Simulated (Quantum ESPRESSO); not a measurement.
## Magnetic state of TiClO from several starts

A self-consistent run ends on one state, which hangs on the start. Several orders of TiClO are started in Quantum ESPRESSO and their energies compared.

Calculated with Quantum ESPRESSO 7.5; PBE with U = 3 eV on Ti d (ortho-atomic projectors); plane waves with GBRV 1.5 PBE potentials, no spin-orbit coupling.

This is a report of a sequence of runs, with most program output left out.

The database entry behind the starting cell differs from later determinations by our own check (old inner coordinates), so it need not match the best structure at ambient conditions.

## 1. The starting structure

Symmetry: Pmmn, No. 59, orthorhombic system. The conventional cell has a = 3.380 Å, b = 3.790 Å, c = 8.030 Å, α = 90.00°, β = 90.00°, γ = 90.00°. Nearest to Ti lie 4 O at 1.95 to 2.26 Å and 2 Cl at 2.32 Å. Nearest to Cl lie 2 Ti at 2.32 Å. O has 4 Ti at 1.95 to 2.26 Å nearest. Farther neighbours and most contacts between anions are not listed.

The cell comes from the Crystallography Open Database.

## 2. Run 1 (ferro ++)

The signs are those of the starting moments on the seeded atoms, the atoms that are given a moment.

Contents of pw.in:

```
&CONTROL
  calculation = 'scf'
  prefix = 'pwscf'
  outdir = './tmp'
  pseudo_dir = './pseudo'
  disk_io = 'nowf'
/
&SYSTEM
  ibrav = 0
  nat = 6
  ntyp = 3
  ecutwfc = 40
  ecutrho = 280
  nbnd = 36
  occupations = 'smearing'
  smearing = 'fd'
  degauss = 0.00367493
  nspin = 2
  starting_magnetization(1) = 0.0833
  starting_magnetization(2) = 0
  starting_magnetization(3) = 0
/
&ELECTRONS
  conv_thr = 1.2d-08
  electron_maxstep = 150
  mixing_beta = 0.3
/
ATOMIC_SPECIES
Ti     47.8670 ti_pbe_v1.4.uspp.F.UPF
Cl     35.4500 cl_pbe_v1.4.uspp.F.UPF
O      15.9990 o_pbe_v1.2.uspp.F.UPF
CELL_PARAMETERS bohr
   6.3872743012    0.0000000000    0.0000000000
   0.0000000000    7.1620620123    0.0000000000
   0.0000000000    0.0000000000   15.1745007807
ATOMIC_POSITIONS crystal
Ti      0.0000000000    0.5000000000    0.1220000000
Ti      0.5000000000    0.0000000000    0.8780000000
Cl      0.5000000000    0.5000000000    0.3200000000
Cl      0.0000000000    0.0000000000    0.6800000000
O       0.5000000000    0.5000000000    0.9350000000
O       0.0000000000    0.0000000000    0.0650000000
K_POINTS automatic
6 6 6 0 0 0
HUBBARD {ortho-atomic}
U Ti-3d 3.0000
```

Started as:

```
OMP_NUM_THREADS=1 mpirun -n 4 pw.x -nk 4 -in pw.in > pw.out
```

It took 68 s on 4 MPI ranks of Arm Neoverse V2, shared host; peak memory 0.84 GiB; 4.5 min of CPU time.

Spin moment in the atom's sphere by atom:

| atom | spin moment in the atom's sphere (μB) |
| --- | --- |
| Ti1 | 0.687 |
| Ti2 | 0.687 |
| Cl3 | 0.006 |
| Cl4 | 0.006 |
| O5 | -0.015 |
| O6 | -0.015 |

This step gave:

| Quantity | Value |
| --- | --- |
| smearing term TS | 1.56e-9 eV |
| magnetization | 2 μB |
| absolute magnetization | 2.131 μB |
| final state | ferromagnetic |

## 3. Start 2: antiferro +−

Changes to pw.in since step 2:

```diff
@@ -10,6 +10,6 @@
   nat = 6
-  ntyp = 3
+  ntyp = 4
   ecutwfc = 40
   ecutrho = 280
-  nbnd = 36
+  nbnd = 35
   occupations = 'smearing'
@@ -19,4 +19,5 @@
   starting_magnetization(1) = 0.0833
-  starting_magnetization(2) = 0
+  starting_magnetization(2) = -0.0833
   starting_magnetization(3) = 0
+  starting_magnetization(4) = 0
 /
@@ -28,3 +29,4 @@
 ATOMIC_SPECIES
-Ti     47.8670 ti_pbe_v1.4.uspp.F.UPF
+Ti1    47.8670 ti_pbe_v1.4.uspp.F.UPF
+Ti2    47.8670 ti_pbe_v1.4.uspp.F.UPF
 Cl     35.4500 cl_pbe_v1.4.uspp.F.UPF
@@ -36,4 +38,4 @@
 ATOMIC_POSITIONS crystal
-Ti      0.0000000000    0.5000000000    0.1220000000
-Ti      0.5000000000    0.0000000000    0.8780000000
+Ti1     0.0000000000    0.5000000000    0.1220000000
+Ti2     0.5000000000    0.0000000000    0.8780000000
 Cl      0.5000000000    0.5000000000    0.3200000000
@@ -45,2 +47,3 @@
 HUBBARD {ortho-atomic}
-U Ti-3d 3.0000
+U Ti1-3d 3.0000
+U Ti2-3d 3.0000
```

The job ended after 9.4 min (4 MPI ranks; peak memory 0.85 GiB).

Residual by cycle:

cycle, log10 residual and a bar from the least value:
```
        1        1.1 ##############################
       15       -1.7 ##
       28       -1.9 
       42       -1.9 
       55       -1.4 #####
       69       -1.5 #####
       82       -0.5 ##############
       96       -0.9 ##########
      109       -1.8 ##
      123       -1.8 ##
      136       -1.7 ###
      150       -0.8 ############
```

After 150 cycles the residual stands at 0.18, against 0.010 at cycle 76 and a least value of 0.010. The cap of 150 cycles in the input ended the loop.

## 4. Run 3 (no spin polarisation)

Contents of pw.in:

```
&CONTROL
  calculation = 'scf'
  prefix = 'pwscf'
  outdir = './tmp'
  pseudo_dir = './pseudo'
  disk_io = 'nowf'
/
&SYSTEM
  ibrav = 0
  nat = 6
  ntyp = 3
  ecutwfc = 40
  ecutrho = 280
  nbnd = 35
  occupations = 'smearing'
  smearing = 'fd'
  degauss = 0.00367493
/
&ELECTRONS
  conv_thr = 1.2d-08
  electron_maxstep = 150
  mixing_beta = 0.3
/
ATOMIC_SPECIES
Ti     47.8670 ti_pbe_v1.4.uspp.F.UPF
Cl     35.4500 cl_pbe_v1.4.uspp.F.UPF
O      15.9990 o_pbe_v1.2.uspp.F.UPF
CELL_PARAMETERS bohr
   6.3872743012    0.0000000000    0.0000000000
   0.0000000000    7.1620620123    0.0000000000
   0.0000000000    0.0000000000   15.1745007807
ATOMIC_POSITIONS crystal
Ti      0.0000000000    0.5000000000    0.1220000000
Ti      0.5000000000    0.0000000000    0.8780000000
Cl      0.5000000000    0.5000000000    0.3200000000
Cl      0.0000000000    0.0000000000    0.6800000000
O       0.5000000000    0.5000000000    0.9350000000
O       0.0000000000    0.0000000000    0.0650000000
K_POINTS automatic
6 6 6 0 0 0
HUBBARD {ortho-atomic}
U Ti-3d 3.0000
```

Run time: 33 s. Hardware: 4 MPI ranks; peak memory 0.66 GiB.

This step gave:

```yaml
smearing_term_ts: 0.01450 eV
final_state: non-magnetic (no spin polarisation)
```

## 5. Energies of the orders

An order is kept where moments of 0.15 μB or more survive with the typed signs; meshes match where a doubled cell samples the same k points as the first cell.

Orders:

```csv
start,final state,typed order kept,energy over the lowest (meV a seeded atom),largest site moment (μB),net moment (μB a cell of the first run),mesh matched,CPU time (s)
ferro ++,ferromagnetic,yes,0,0.6867,2,yes,271
no spin polarisation,non-magnetic,-,743.5,0,0,yes,130.8
```

## 6. The lowest state again, with its states saved

Changes to pw.in since step 4:

```diff
@@ -5,3 +5,3 @@
   pseudo_dir = './pseudo'
-  disk_io = 'nowf'
+  disk_io = 'low'
 /
@@ -9,2 +9,3 @@
   ibrav = 0
+  celldm(1) = 8
   nat = 6
@@ -13,3 +14,3 @@
   ecutrho = 280
-  nbnd = 35
+  nbnd = 40
   occupations = 'smearing'
@@ -17,2 +18,6 @@
   degauss = 0.00367493
+  nspin = 2
+  starting_magnetization(1) = 0.0833
+  starting_magnetization(2) = 0
+  starting_magnetization(3) = 0
 /
@@ -27,6 +32,6 @@
 O      15.9990 o_pbe_v1.2.uspp.F.UPF
-CELL_PARAMETERS bohr
-   6.3872743012    0.0000000000    0.0000000000
-   0.0000000000    7.1620620123    0.0000000000
-   0.0000000000    0.0000000000   15.1745007807
+CELL_PARAMETERS alat
+   0.7984092876544    0.0000000000000    0.0000000000000
+   0.0000000000000    0.8952577515415    0.0000000000000
+   0.0000000000000    0.0000000000000    1.8968125975931
 ATOMIC_POSITIONS crystal
```

It took 74 s on 4 MPI ranks; peak memory 0.79 GiB.

Read from the output:

| Item | Value |
| --- | --- |
| smearing term TS | 1.57e-9 eV |
| magnetization | 2 μB |
| absolute magnetization | 2.131 μB |
| final state | ferromagnetic |
| largest moment | 0.6867 μB |

## 7. Another way to count moments

projwfc.x projects the saved states on orthogonalised atomic orbitals of the pseudopotential files.

Elapsed: 2.4 s, on 4 MPI ranks; peak memory 0.29 GiB; 9.8 s of CPU time.

| atom | moment in the sphere (μB) | Löwdin moment (μB) | Löwdin charge (e) |
| --- | --- | --- | --- |
| Ti1 | 0.687 | 1.009 | 10.576 |
| Ti2 | 0.687 | 1.009 | 10.576 |
| Cl3 | 0.006 | -0.007 | 7.385 |
| Cl4 | 0.006 | -0.007 | 7.385 |
| O5 | -0.015 | -0.023 | 6.922 |
| O6 | -0.015 | -0.023 | 6.922 |

## 8. Occupations of the corrected shells in the lowest state

Occupations of the Hubbard shells:

| block | type | shell | spin | electrons | occupation numbers |
| --- | --- | --- | --- | --- | --- |
| 1 | Ti | 3d | up | 1.571 | 0.091 0.105 0.175 0.227 0.974 |
| 1 | Ti | 3d | down | 0.5737 | 0.042 0.081 0.091 0.161 0.199 |
| 2 | Ti | 3d | up | 1.571 | 0.091 0.105 0.175 0.227 0.974 |
| 2 | Ti | 3d | down | 0.5737 | 0.042 0.081 0.091 0.161 0.199 |

## 9. Summary of results

| Property | Result |
| --- | --- |
| state of the parallel start | ferromagnetic (from ferro ++) |
| largest site moment | 0.687 μB |
| state without moments (under the same U) | 744 meV a seeded atom higher |

In words: Under a U the spinless run pays the Hubbard penalty of a partly filled shell, so its energy overstates what forming the moments gains. The largest moment reads 0.69 μB in the sphere and 1.01 μB by Löwdin projection; a site moment hangs on how space is shared out. No opposed start converged, so the orders are not ranked.

[Logs and program files are shortened in this print: banners, set-up blocks, solver, clock and traceback lines can be left out without a mark of their own.]

[Logs are printed without paths, hosts, clocks, repeated set-up lines and the standing remarks that a program may print on its own settings, such as how far it seeks lower states.]

[Hosts, paths, dates, database ids (printed as entryN), source tags and the programs' standing remarks are cut or masked in the printed files.]

[Where a cell is said to come from a database of computed structures, the database is the Materials Project.]
